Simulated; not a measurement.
# Charge state 0 of V_Rh in MgRh2O4 (Fd-3m)

Aim: the structure, spin and electronic states of V_Rh in MgRh2O4 (Fd-3m) with charge 0. The model is a cell of 56 host atoms with 1 Rh taken out.

Calculated with an electronic-structure code; plane-wave PAW DFT, PBEsol and LDA; relaxation and single points of a defect supercell.

### Step 1. Set-up

The cell holds 55 atoms: 8 Mg, 15 Rh and 32 O. Its edges and angles: a = 8.527 Å, b = 8.527 Å, c = 8.527 Å, α = 90.0°, β = 90.0°, γ = 90.0°. It derives from MgRh2O4 (space group Fd-3m). Nearest the centre at fractional (0.375, 0.125, 0.375): O41 at 2.04 Å, O44 at 2.04 Å, O54 at 2.04 Å, O36 at 2.04 Å, O28 at 2.04 Å, O32 at 2.04 Å, Rh10 at 3.01 Å, Rh16 at 3.01 Å.

Known beforehand: the electronic dielectric constant, 7.23, and the static one, 10.77, computed on the host (DFPT, PBEsol).

The cell's shortest repeat is 8.5 Å.

The run is spin-polarised, with the moment locked to 1 μB.

### Step 2. Relaxing the atoms, PBEsol

Random displacements of about 0.05 Å break the site symmetry at the start, so that the relaxation can reach a distorted minimum if there is one. Forces are taken at the zone centre alone. The electron count is odd, so at least one spin is unpaired; this run locks the moment at 1 μB.

The input, q0_M1.relax/input.yaml:

```yaml
crystal:
  lattice:
    - [8.52662362, 0.0, 0.0]
    - [0.0, 8.52662362, 0.0]
    - [0.0, 0.0, 8.52662362]
  atoms:
    - { symbol: Mg, position: [0.25, 0.25, 0.75] }
    - { symbol: Mg, position: [0.25, 0.75, 0.25] }
    - { symbol: Mg, position: [0.75, 0.25, 0.25] }
    - { symbol: Mg, position: [0.75, 0.75, 0.75] }
    - { symbol: Mg, position: [0.0, 0.0, 0.5] }
    - { symbol: Mg, position: [0.0, 0.5, 0.0] }
    - { symbol: Mg, position: [0.5, 0.0, 0.0] }
    - { symbol: Mg, position: [0.5, 0.5, 0.5] }
    - { symbol: Rh, position: [0.375, 0.375, 0.125] }
    - { symbol: Rh, position: [0.375, 0.875, 0.625] }
    - { symbol: Rh, position: [0.875, 0.375, 0.625] }
    - { symbol: Rh, position: [0.875, 0.875, 0.125] }
    - { symbol: Rh, position: [0.375, 0.625, 0.875] }
    - { symbol: Rh, position: [0.875, 0.125, 0.875] }
    - { symbol: Rh, position: [0.875, 0.625, 0.375] }
    - { symbol: Rh, position: [0.125, 0.375, 0.375] }
    - { symbol: Rh, position: [0.125, 0.875, 0.875] }
    - { symbol: Rh, position: [0.625, 0.375, 0.875] }
    - { symbol: Rh, position: [0.625, 0.875, 0.375] }
    - { symbol: Rh, position: [0.125, 0.125, 0.125] }
    - { symbol: Rh, position: [0.125, 0.625, 0.625] }
    - { symbol: Rh, position: [0.625, 0.125, 0.625] }
    - { symbol: Rh, position: [0.625, 0.625, 0.125] }
    - { symbol: O, position: [0.11403531, 0.38596469, 0.61403531] }
    - { symbol: O, position: [0.11403531, 0.88596469, 0.11403531] }
    - { symbol: O, position: [0.61403531, 0.38596469, 0.11403531] }
    - { symbol: O, position: [0.61403531, 0.88596469, 0.61403531] }
    - { symbol: O, position: [0.13596469, 0.13596469, 0.36403531] }
    - { symbol: O, position: [0.13596469, 0.63596469, 0.86403531] }
    - { symbol: O, position: [0.63596469, 0.13596469, 0.86403531] }
    - { symbol: O, position: [0.63596469, 0.63596469, 0.36403531] }
    - { symbol: O, position: [0.36403531, 0.36403531, 0.36403531] }
    - { symbol: O, position: [0.36403531, 0.86403531, 0.86403531] }
    - { symbol: O, position: [0.86403531, 0.36403531, 0.86403531] }
    - { symbol: O, position: [0.86403531, 0.86403531, 0.36403531] }
    - { symbol: O, position: [0.36403531, 0.13596469, 0.13596469] }
    - { symbol: O, position: [0.36403531, 0.63596469, 0.63596469] }
    - { symbol: O, position: [0.86403531, 0.13596469, 0.63596469] }
    - { symbol: O, position: [0.86403531, 0.63596469, 0.13596469] }
    - { symbol: O, position: [0.38596469, 0.38596469, 0.88596469] }
    - { symbol: O, position: [0.38596469, 0.88596469, 0.38596469] }
    - { symbol: O, position: [0.88596469, 0.38596469, 0.38596469] }
    - { symbol: O, position: [0.88596469, 0.88596469, 0.88596469] }
    - { symbol: O, position: [0.38596469, 0.11403531, 0.61403531] }
    - { symbol: O, position: [0.38596469, 0.61403531, 0.11403531] }
    - { symbol: O, position: [0.88596469, 0.11403531, 0.11403531] }
    - { symbol: O, position: [0.88596469, 0.61403531, 0.61403531] }
    - { symbol: O, position: [0.13596469, 0.36403531, 0.13596469] }
    - { symbol: O, position: [0.13596469, 0.86403531, 0.63596469] }
    - { symbol: O, position: [0.63596469, 0.36403531, 0.63596469] }
    - { symbol: O, position: [0.63596469, 0.86403531, 0.13596469] }
    - { symbol: O, position: [0.11403531, 0.11403531, 0.88596469] }
    - { symbol: O, position: [0.11403531, 0.61403531, 0.38596469] }
    - { symbol: O, position: [0.61403531, 0.11403531, 0.38596469] }
    - { symbol: O, position: [0.61403531, 0.61403531, 0.88596469] }
  host:
    repeats: [1, 1, 1]
    atoms:
      - { symbol: Mg, position: [0.25, 0.25, 0.75] }
      - { symbol: Mg, position: [0.25, 0.75, 0.25] }
      # ... 54 more atoms of the perfect host
basis:
  ecutwfc: 420
  xc_grid: 2
hamiltonian:
  xc: pbesol
kpoints:
  mp_grid: { grid: [1, 1, 1] }
magnetization:
  spin_polarized: true
  initial_magnetization: 1
  spin_locking: { lock_magnetization: hard }
scf:
  occupations: { method: fixed }
  max_iter: 60
output:
  forces: true
  charged_corrections:
    epsilon: 7.23
    static_epsilon: 10.77
    defect_position: [0.375, 0.125, 0.375]
relax:
  f_tol: 0.02
  max_steps: 80
  random_displacement: { amplitude: 0.05, seed: 7329 }
checkpoint:
  write: "../q0_M1.relax.run"
  compress: false
  write_wavefunctions: true
  write_every: 100000
```

Run with:

```
$ dft run input.yaml --threads 4 --pin off --max-ram 6594MiB --backend cpu --events-out ev --progress --plain --runs-dir out
```

Numbers of over 12 decimals in the logs are rounded to 6 here.

What it wrote:

```text
[... repeated set-up lines and file paths are left out, and long positions are rounded to six places ...]
Engine: dft, aarch64-unknown-linux-gnu
Pseudopotentials: kind: paw
Pseudopotential: Mg, paw, valence charge 10, recommended cutoff 420 eV (normal), Mg.paw
Pseudopotential: Rh, paw, valence charge 17, recommended cutoff 420 eV (normal), Rh.paw
Pseudopotential: O, paw, valence charge 6, recommended cutoff 420 eV (normal), O.paw
Functional definition: PBEsol
  exchange = pbesol_x
  correlation = pbesol_c
Crystal: 55 atoms, lattice volume = 619.914 Å³
Basis set: ecut = 420 eV, 12149 PW (Γ), exchange–correlation on 120×120×120 points (8 copies of the dense FFT grid, shifted against one another)
Bands: 319, of which v1, the nominal top of the filled ones, is band 264 counted from 1 (263 counted from 0)
Symmetry: 1 space group operations
k-points: 1
Non-local potential: Mg, projectors of the file, l = 0: 3, l = 1: 2, l = 2: 1
Non-local potential: Rh, projectors of the file, l = 0: 3, l = 1: 2, l = 2: 2, l = 3: 1
Non-local potential: O, projectors of the file, l = 0: 2, l = 1: 2, l = 2: 1
PAW form: soft (Blöchl's): semilocal exchange-correlation on the pseudo side does not see the compensation charge
PAW frozen core: Mg, regenerated for the run's functional, and the local potential with it (the file was generated under x = pbe(κ = 0.804, μ = 0.219515), c = pbe(β = 0.066725))
PAW frozen core: Rh, regenerated for the run's functional, and the local potential with it (the file was generated under x = pbe(κ = 0.804, μ = 0.219515), c = pbe(β = 0.066725))
PAW frozen core: O, regenerated for the run's functional, and the local potential with it (the file was generated under x = pbe(κ = 0.804, μ = 0.219515), c = pbe(β = 0.066725))
PAW one-centre angular grid: Mg, 110 points (default); XC on 64 Gauss nodes
PAW one-centre angular grid: Rh, 590 points (default); XC on 64 Gauss nodes
PAW one-centre angular grid: O, 110 points (default); XC on 64 Gauss nodes
Initial density: superposition of atomic densities (chi_scale 0.1, normalization cell, long waves kept (reshape's long-wave potential 0.27 eV rms))
Starting moments: Σ|m| = 1 μB on 55 of 55 sites
Initial wavefunctions: pseudopotential atomic-orbital guess
Functional: x = pbesol(κ = 0.804, μ = 0.123457), c = pbesol(β = 0.046)
SCF iter   1: F=—  HF=-128316.915911 eV  |F-HF|=—  |Δ(HF+E_count)|=         —  Δρ=6.82e-2 (↑6.69e-2 ↓6.82e-2)  dr2=3.67e1  dr2_m=2.04e-1  M=1.000 μB ∫|m|=1.098 μB  β_m=0.30  ethr=3.10e-3  ⟨swp⟩=5.0  Hψ=2134  notcnv=0  defer=104
preconditioner: auto → Resta (q_TF=auto, 2.655 Å⁻¹)  ε∞=7.7  [insulator: Δε(μ)=0.056 eV  Ē_g=10.636 eV  n_scr=178 (ndim 8)  ℏωp=27.6 eV  f_vac=0.003  ε∞_Penn≈7.7]
spin=Collinear: Resta preconditioning applied to the charge; magnetization (m = ρ↑ − ρ↓) channel mixes plain (no charge-response kernel on spin).
SCF iter   2: F=—  HF=-128312.877002 eV  |F-HF|=—  |Δ(HF+E_count)|=    4.04e0  Δρ=4.66e-2 (↑4.59e-2 ↓4.66e-2)  dr2=1.50e1  dr2_m=1.06e-1  M=1.000 μB ∫|m|=1.087 μB  β_m=0.48  ethr=3.10e-3  ⟨swp⟩=2.0  Hψ=713  notcnv=0  defer=102
SCF iter   3: F=—  HF=-128311.918614 eV  |F-HF|=—  |Δ(HF+E_count)|=   9.58e-1  Δρ=3.57e-2 (↑2.74e-2 ↓3.57e-2)  dr2=2.90e1  dr2_m=4.53e-1  M=1.000 μB ∫|m|=1.124 μB  β_m=0.45  ethr=2.84e-3  ⟨swp⟩=2.5  Hψ=806  notcnv=0  defer=104
SCF iter   4: F=—  HF=-128310.868836 eV  |F-HF|=—  |Δ(HF+E_count)|=    1.05e0  Δρ=2.22e-2 (↑1.55e-2 ↓2.22e-2)  dr2=1.37e1  dr2_m=2.43e-1  M=1.000 μB ∫|m|=1.145 μB  β_m=0.40  ethr=2.84e-3  ⟨swp⟩=2.0  Hψ=757  notcnv=0  defer=99
SCF iter   5: F=—  HF=-128310.432761 eV  |F-HF|=—  |Δ(HF+E_count)|=   4.36e-1  Δρ=1.05e-2 (↑7.70e-3 ↓1.05e-2)  dr2=2.80e0  dr2_m=5.31e-2  M=1.000 μB ∫|m|=1.150 μB  β_m=0.37  ethr=2.60e-3  ⟨swp⟩=2.5  Hψ=774  notcnv=0  defer=104
SCF iter   6: F=—  HF=-128310.276046 eV  |F-HF|=—  |Δ(HF+E_count)|=   1.57e-1  Δρ=7.12e-3 (↑4.00e-3 ↓7.12e-3)  dr2=8.80e-1  dr2_m=5.17e-2  M=1.000 μB ∫|m|=1.154 μB  β_m=0.47  ethr=5.32e-4  ⟨swp⟩=2.0  Hψ=627  notcnv=0  defer=107
SCF iter   7: F=—  HF=-128310.277374 eV  |F-HF|=—  |Δ(HF+E_count)|=   1.33e-3  Δρ=6.49e-3 (↑3.02e-3 ↓6.49e-3)  dr2=7.00e-1  dr2_m=4.25e-2  M=1.000 μB ∫|m|=1.146 μB  β_m=0.50  ethr=1.67e-4  ⟨swp⟩=2.0  Hψ=656  notcnv=0  defer=107
SCF iter   8: F=—  HF=-128310.296342 eV  |F-HF|=—  |Δ(HF+E_count)|=   1.90e-2  Δρ=3.89e-3 (↑2.16e-3 ↓3.89e-3)  dr2=2.90e-1  dr2_m=9.84e-3  M=1.000 μB ∫|m|=1.152 μB  β_m=0.44  ethr=1.33e-4  ⟨swp⟩=2.5  Hψ=778  notcnv=0  defer=107
SCF iter   9: F=—  HF=-128310.292933 eV  |F-HF|=—  |Δ(HF+E_count)|=   3.41e-3  Δρ=3.36e-3 (↑1.10e-3 ↓3.36e-3)  dr2=1.50e-1  dr2_m=1.29e-2  M=1.000 μB ∫|m|=1.158 μB  β_m=0.50  ethr=5.51e-5  ⟨swp⟩=2.0  Hψ=755  notcnv=0  defer=107
SCF iter  10: F=—  HF=-128310.298075 eV  |F-HF|=—  |Δ(HF+E_count)|=   5.14e-3  Δρ=2.04e-3 (↑7.95e-4 ↓2.04e-3)  dr2=5.01e-2  dr2_m=3.98e-3  M=1.000 μB ∫|m|=1.166 μB  β_m=0.46  ethr=2.85e-5  ⟨swp⟩=2.0  Hψ=546  notcnv=0  defer=107
SCF iter  11: F=—  HF=-128310.297983 eV  |F-HF|=—  |Δ(HF+E_count)|=   9.30e-5  Δρ=7.47e-4 (↑4.84e-4 ↓7.47e-4)  dr2=1.18e-2  dr2_m=3.98e-4  M=1.000 μB ∫|m|=1.169 μB  β_m=0.44  ethr=9.50e-6  ⟨swp⟩=2.0  Hψ=787  notcnv=0  defer=107
SCF iter  12: F=—  HF=-128310.299202 eV  |F-HF|=—  |Δ(HF+E_count)|=   1.22e-3  Δρ=7.19e-4 (↑2.97e-4 ↓7.19e-4)  dr2=6.02e-3  dr2_m=6.02e-4  M=1.000 μB ∫|m|=1.175 μB  β_m=0.45  ethr=2.23e-6  ⟨swp⟩=2.0  Hψ=814  notcnv=0  defer=107
SCF iter  13: F=—  HF=-128310.299237 eV  |F-HF|=—  |Δ(HF+E_count)|=   3.46e-5  Δρ=3.16e-4 (↑1.60e-4 ↓3.16e-4)  dr2=1.31e-3  dr2_m=1.37e-4  M=1.000 μB ∫|m|=1.181 μB  β_m=0.49  ethr=1.14e-6  ⟨swp⟩=1.0  Hψ=638  notcnv=0  defer=96
SCF iter  14: F=—  HF=-128310.299740 eV  |F-HF|=—  |Δ(HF+E_count)|=   5.03e-4  Δρ=2.96e-4 (↑1.66e-4 ↓2.96e-4)  dr2=1.40e-3  dr2_m=1.04e-4  M=1.000 μB ∫|m|=1.187 μB  β_m=0.39  ethr=2.48e-7  ⟨swp⟩=2.0  Hψ=817  notcnv=0  defer=107
SCF iter  15: F=—  HF=-128310.299763 eV  |F-HF|=—  |Δ(HF+E_count)|=   2.34e-5  Δρ=1.24e-4 (↑5.71e-5 ↓1.24e-4)  dr2=1.90e-4  dr2_m=2.47e-5  M=1.000 μB ∫|m|=1.191 μB  β_m=0.41  ethr=2.48e-7  ⟨swp⟩=1.0  Hψ=542  notcnv=0  defer=107
SCF iter  16: F=—  HF=-128310.299786 eV  |F-HF|=—  |Δ(HF+E_count)|=   2.28e-5  Δρ=7.86e-5 (↑6.18e-5 ↓7.86e-5)  dr2=8.21e-5  dr2_m=1.50e-5  M=1.000 μB ∫|m|=1.193 μB  β_m=0.42  ethr=3.60e-8  ⟨swp⟩=2.5  Hψ=864  notcnv=0  defer=107
SCF iter  17: F=—  HF=-128310.299794 eV  |F-HF|=—  |Δ(HF+E_count)|=   7.80e-6  Δρ=6.90e-5 (↑3.88e-5 ↓6.90e-5)  dr2=4.28e-5  dr2_m=9.56e-6  M=1.000 μB ∫|m|=1.196 μB  β_m=0.46  ethr=1.56e-8  ⟨swp⟩=2.0  Hψ=821  notcnv=0  defer=107
[...]
SCF iter  22: F=—  HF=-128310.299799 eV  |F-HF|=—  |Δ(HF+E_count)|=   2.12e-7  Δρ=9.61e-6 (↑6.04e-6 ↓9.61e-6)  dr2=9.57e-7  dr2_m=1.81e-7  M=1.000 μB ∫|m|=1.204 μB  β_m=0.66  ethr=5.09e-10  ⟨swp⟩=3.0  Hψ=1306  notcnv=0
SCF iter  23: F=—  HF=-128310.299799 eV  |F-HF|=—  |Δ(HF+E_count)|=   1.32e-7  Δρ=1.28e-5 (↑3.36e-6 ↓1.28e-5)  dr2=1.91e-6  dr2_m=2.17e-7  M=1.000 μB ∫|m|=1.205 μB  β_m=0.59  ethr=1.82e-10  ⟨swp⟩=2.0  Hψ=1173  notcnv=0
SCF iter  24: F=—  HF=-128310.299799 eV  |F-HF|=—  |Δ(HF+E_count)|=   5.71e-8  Δρ=7.11e-6 (↑3.52e-6 ↓7.11e-6)  dr2=5.78e-7  dr2_m=7.34e-8  M=1.000 μB ∫|m|=1.205 μB  β_m=0.61  ethr=1.82e-10  ⟨swp⟩=2.0  Hψ=1173  notcnv=0
SCF iter  25: F=-128310.299799 eV  HF=-128310.299799 eV  |F-HF|=3.13e-7  |Δ(HF+E_count)|=   3.44e-8  Δρ=5.92e-6 (↑1.82e-6 ↓5.92e-6)  dr2=4.00e-7  dr2_m=4.77e-8  M=1.000 μB ∫|m|=1.205 μB  ethr=1.10e-10  ⟨swp⟩=2.0  Hψ=1095  notcnv=0
SCF 1 converged in 25 iterations: F = -128310.299799 eV  dr2 = 4.00e-7
  greatest PAW one-centre occupation: 1.000 electrons in one spin orbital (limit 2), on the Mg atom at site 3 (counted from 0), in its partial waves of l = 0
relax step   1: F+E_penalty+E_count = -128310.29979874 eV  Δ(F+E_penalty+E_count) = +0.000e0 eV  max|allowed force component| = 3.100e0 eV/Å  Δτ_max = 0.0000 Å  (25 SCF iters, dr2 threshold 1.00e-5 eV, accepted)
[... the SCF cycles and remarks between the steps are left out from here to the last step ...]
relax step   2: F+E_penalty+E_count = -128312.84293519 eV  Δ(F+E_penalty+E_count) = -2.543e0 eV  max|allowed force component| = 9.925e-1 eV/Å  Δτ_max = 0.1991 Å  (14 SCF iters, dr2 threshold 1.00e-4 eV, accepted)
relax step   3: F+E_penalty+E_count = -128313.28987731 eV  Δ(F+E_penalty+E_count) = -4.469e-1 eV  max|allowed force component| = 4.686e-1 eV/Å  Δτ_max = 0.1521 Å  (11 SCF iters, dr2 threshold 6.16e-5 eV, accepted)
relax step   4: F+E_penalty+E_count = -128313.36293806 eV  Δ(F+E_penalty+E_count) = -7.306e-2 eV  max|allowed force component| = 8.809e-2 eV/Å  Δτ_max = 0.0420 Å  (10 SCF iters, dr2 threshold 2.25e-5 eV, accepted)
relax step   5: F+E_penalty+E_count = -128313.36455268 eV  Δ(F+E_penalty+E_count) = -1.615e-3 eV  max|allowed force component| = 1.775e-2 eV/Å  Δτ_max = 0.0081 Å  (9 SCF iters, dr2 threshold 4.85e-7 eV, accepted)
iter 1 solved again at ethr=1.48e-11 eV; its pass at ethr=3.10e-3 eV (dr2=7.79e-8 eV) is discarded
SCF iter   1: F=—  HF=-128313.364553 eV  |F-HF|=—  |Δ(HF+E_count)|=         —  Δρ=1.56e-6 (↑1.45e-6 ↓1.56e-6)  dr2=7.80e-8  dr2_m=9.98e-10  M=1.000 μB ∫|m|=1.173 μB  β_m=0.30  ethr=1.48e-11  ⟨swp⟩=1.0  Hψ=1645  notcnv=0  defer=96
iter 2 did not close the SCF: its close was put off for a magnetic moment that had not settled (scf_convergence_deferred on its scf_iter line)
SCF iter   2: F=-128313.364553 eV  HF=-128313.364553 eV  |F-HF|=1.38e-8  |Δ(HF+E_count)|=   6.10e-9  Δρ=9.65e-7 (↑9.65e-7 ↓9.65e-7)  dr2=3.99e-8  dr2_m=6.00e-10  M=1.000 μB ∫|m|=1.173 μB  β_m=0.49  ethr=1.48e-11  ⟨swp⟩=2.0  Hψ=1173  notcnv=0
iter 3 did not close the SCF: its close was put off for a magnetic moment that had not settled (scf_convergence_deferred on its scf_iter line)
SCF iter   3: F=-128313.364553 eV  HF=-128313.364553 eV  |F-HF|=4.83e-9  |Δ(HF+E_count)|=   1.48e-8  Δρ=9.75e-7 (↑7.00e-7 ↓9.75e-7)  dr2=3.07e-8  dr2_m=5.56e-10  M=1.000 μB ∫|m|=1.173 μB  β_m=0.58  ethr=7.58e-12  ⟨swp⟩=1.0  Hψ=1384  notcnv=0
SCF iter   4: F=-128313.364553 eV  HF=-128313.364553 eV  |F-HF|=1.68e-8  |Δ(HF+E_count)|=   1.02e-8  Δρ=9.91e-7 (↑6.30e-7 ↓9.91e-7)  dr2=2.37e-8  dr2_m=4.11e-10  M=1.000 μB ∫|m|=1.173 μB  ethr=5.83e-12  ⟨swp⟩=1.0  Hψ=1459  notcnv=0
SCF 6 converged in 4 iterations: F = -128313.364553 eV  dr2 = 2.37e-8
relax step   6: F+E_penalty+E_count = -128313.36455270 eV  Δ(F+E_penalty+E_count) = -1.737e-8 eV  max|allowed force component| = 1.783e-2 eV/Å  Δτ_max = 0.0000 Å  (4 SCF iters, accepted)
NSCF: frozen V_eff on 1 k-points
the band table was solved once a step of the walk had ended and its energy, with any forces and stress, was formed, with the checks that follow a solve (2455 applications of the Hamiltonian). They found nothing against the state; [...]
SCF converged after 4 iterations
Magnetization: 1.0000 μB (264.0000 up, 263.0000 down)
Absolute magnetization: 1.1304 μB (∫|ρ↑−ρ↓|, with the PAW one-centre terms)
Spin contamination: 0.0020 ħ² per cell (⟨S²⟩ above its minimum at these occupations)
Per-site moments (μB) at R_I (Å): [(0.00028574, 0.813483), (0.000283134, 0.813372), (0.000284247, 0.813499), [... 52 left out ...]
Free energy (F): -128313.364553 eV
Harris-Foulkes:  -128313.364553 eV  (|F-HF|=1.68e-8)
Internal energy: -128313.364553 eV  (E = F + TS)
E sigma→0 (E₀):  -128313.364553 eV
Fermi energy:    11.440047 (↑ 11.434163, ↓ 11.440047) eV
--- Per-component energies (eV) ---
  E_band       = -5966.469885
  E_kinetic    = 14790.306306
  E_local      = -59512.039943  (includes V_loc(G=0)·N_el)
  E_nonlocal   = 7680.705059
  E_hartree    = 21965.531361
  E_xc         = -5849.224600
  E_vxc        = -7432.030519  (∫ρ·V_xc dr)
  E_paw        = -59981.703551  (= ΣΔE_a)
  E_vpaw       = -5424.570649  (= ΣTr[D̂ρ^β])
  E_aug_tail   = 0.095460  (compensation charges beyond the density's cutoff)
  E_ewald      = -47412.777751
  E_core_change = 5.743107  (= ΣΔE_core)
  E_smearing   = -0.000000  (= −TS)
  E_closure    = 0.000000  (closes the sum)
  Σ components = -128313.364553   (vs F -128313.364553, Δ=0.00e0)
--- Forces (eV/Å), atoms counted from 1 ---
  atom   1  Mg     0.00071980    -0.00131605    -0.00094208
  atom   2  Mg     0.00040060     0.00091318     0.00029941
  [... 7 atoms left out ...]
  atom  10  Rh     0.01783006    -0.00172279    -0.00234595
  [... 5 atoms left out ...]
  atom  16  Rh    -0.00413053    -0.00189975    -0.00605689
  [... 2 atoms left out ...]
  atom  19  Rh     0.00193473     0.00365195     0.01466308
  atom  20  Rh    -0.00780966     0.00981229    -0.00852173
  [... 7 atoms left out ...]
  atom  28  O      0.00822906    -0.00123401     0.00226580
  [... 3 atoms left out ...]
  atom  32  O     -0.00313027    -0.00269541    -0.00026269
  [... 3 atoms left out ...]
  atom  36  O      0.00123696    -0.00118920     0.01015187
  [... 4 atoms left out ...]
  atom  41  O     -0.00440248     0.00176828    -0.00260977
  [... 2 atoms left out ...]
  atom  44  O     -0.00540099     0.00226584    -0.00126377
  [... 9 atoms left out ...]
  atom  54  O     -0.00275597     0.00259250    -0.00554286
  [... 1 atom left out ...]
  max |Σ_I F_I| component: 3.46e-5 eV/Å
--- Band table (eV) ---
  k-point 0 ↑: bands = ["-67.5929", "-67.5926", "-67.5851", "-67.5849", [... 311 left out ...] "19.7312", "19.7315", "19.7952", "19.8262"]
  k-point 0 ↓: bands = ["-67.5082", "-67.5079", "-67.5004", "-67.5001", [... 311 left out ...] "19.7383", "19.7386", "19.8252", "19.8325"]
--- Relaxed structure (6 steps of the walk, 6 accepted, 0 SCFs on fresh bases) ---
  F+E_penalty+E_count = -128313.36455270 eV   max|allowed force component| = 1.783e-2 eV/Å
  atoms:
    - { symbol: Mg, position: [0.252790, 0.247024, 0.752207] }
    - { symbol: Mg, position: [0.252862, 0.748106, 0.253236] }
    [... 7 atoms left out ...]
    - { symbol: Rh, position: [0.375166, 0.877093, 0.623228] }
    [... 5 atoms left out ...]
    - { symbol: Rh, position: [0.127054, 0.372848, 0.375031] }
    [... 2 atoms left out ...]
    - { symbol: Rh, position: [0.622829, 0.877011, 0.375584] }
    - { symbol: Rh, position: [0.127104, 0.125191, 0.127511] }
    [... 7 atoms left out ...]
    - { symbol: O, position: [0.110796, 0.145617, 0.354710] }
    [... 3 atoms left out ...]
    - { symbol: O, position: [0.354321, 0.388911, 0.354655] }
    [... 3 atoms left out ...]
    - { symbol: O, position: [0.354296, 0.145627, 0.111107] }
    [... 4 atoms left out ...]
    - { symbol: O, position: [0.395601, 0.860904, 0.395994] }
    [... 2 atoms left out ...]
    - { symbol: O, position: [0.395550, 0.104323, 0.639295] }
    [... 9 atoms left out ...]
    - { symbol: O, position: [0.639001, 0.104246, 0.395919] }
    [... 1 atom left out ...]
```

Wall time 61 s (4 threads of Arm Neoverse V2, shared host); peak memory 1.5 GiB; 4 min of CPU time.

Step by step:

```tsv
step	energy less that of the first step (eV)	largest force component (eV/Å)
1	0.0000	3.0999
2	-2.5431	0.9925
3	-2.9901	0.4686
4	-3.0631	0.0881
5	-3.0648	0.0178
6	-3.0648	0.0178
```

The atoms that moved most (Å, from the sites as typed, ahead of the random displacement, the mean shift of all atoms taken out):

```tsv
atom	dx	dy	dz	length
O36	-0.082	0.083	-0.215	0.244
O28	-0.214	0.083	-0.082	0.244
O54	0.214	-0.083	0.082	0.243
O41	0.083	-0.213	0.083	0.243
O44	0.082	-0.082	0.213	0.242
O32	-0.082	0.213	-0.083	0.242
Mg8	-0.025	0.016	-0.025	0.039
Mg2	0.025	-0.016	0.025	0.039
```

The largest force component ends at 0.0178 eV/Å, within the tolerance of 0.02 eV/Å. The energy fell by 3.06 eV, counted from the randomly displaced start.

The atoms nearest to the centre after the run:

```tsv
atom	distance (Å)
O32	2.264
O36	2.264
O54	2.265
O41	2.266
O28	2.266
O44	2.267
Rh20	2.987
Rh9	2.987
Rh16	2.989
Rh19	2.989
Rh22	2.990
Rh10	2.991
```

[end of part 1 of 2]

[Logs are printed without paths, hosts, clocks, repeated set-up lines and the standing remarks that a program may print on its own settings, such as how far it seeks lower states.]

[Hosts, paths, dates, database ids (printed as entryN), source tags and the programs' standing remarks are cut or masked in the printed files.]

[A defect's name tells the site on which it was built; relaxed atoms can leave that site.]

[For some hosts the program warned that the k-mesh of the response run may be too coarse for force constants and the static dielectric constant; such warnings are not shown here.]
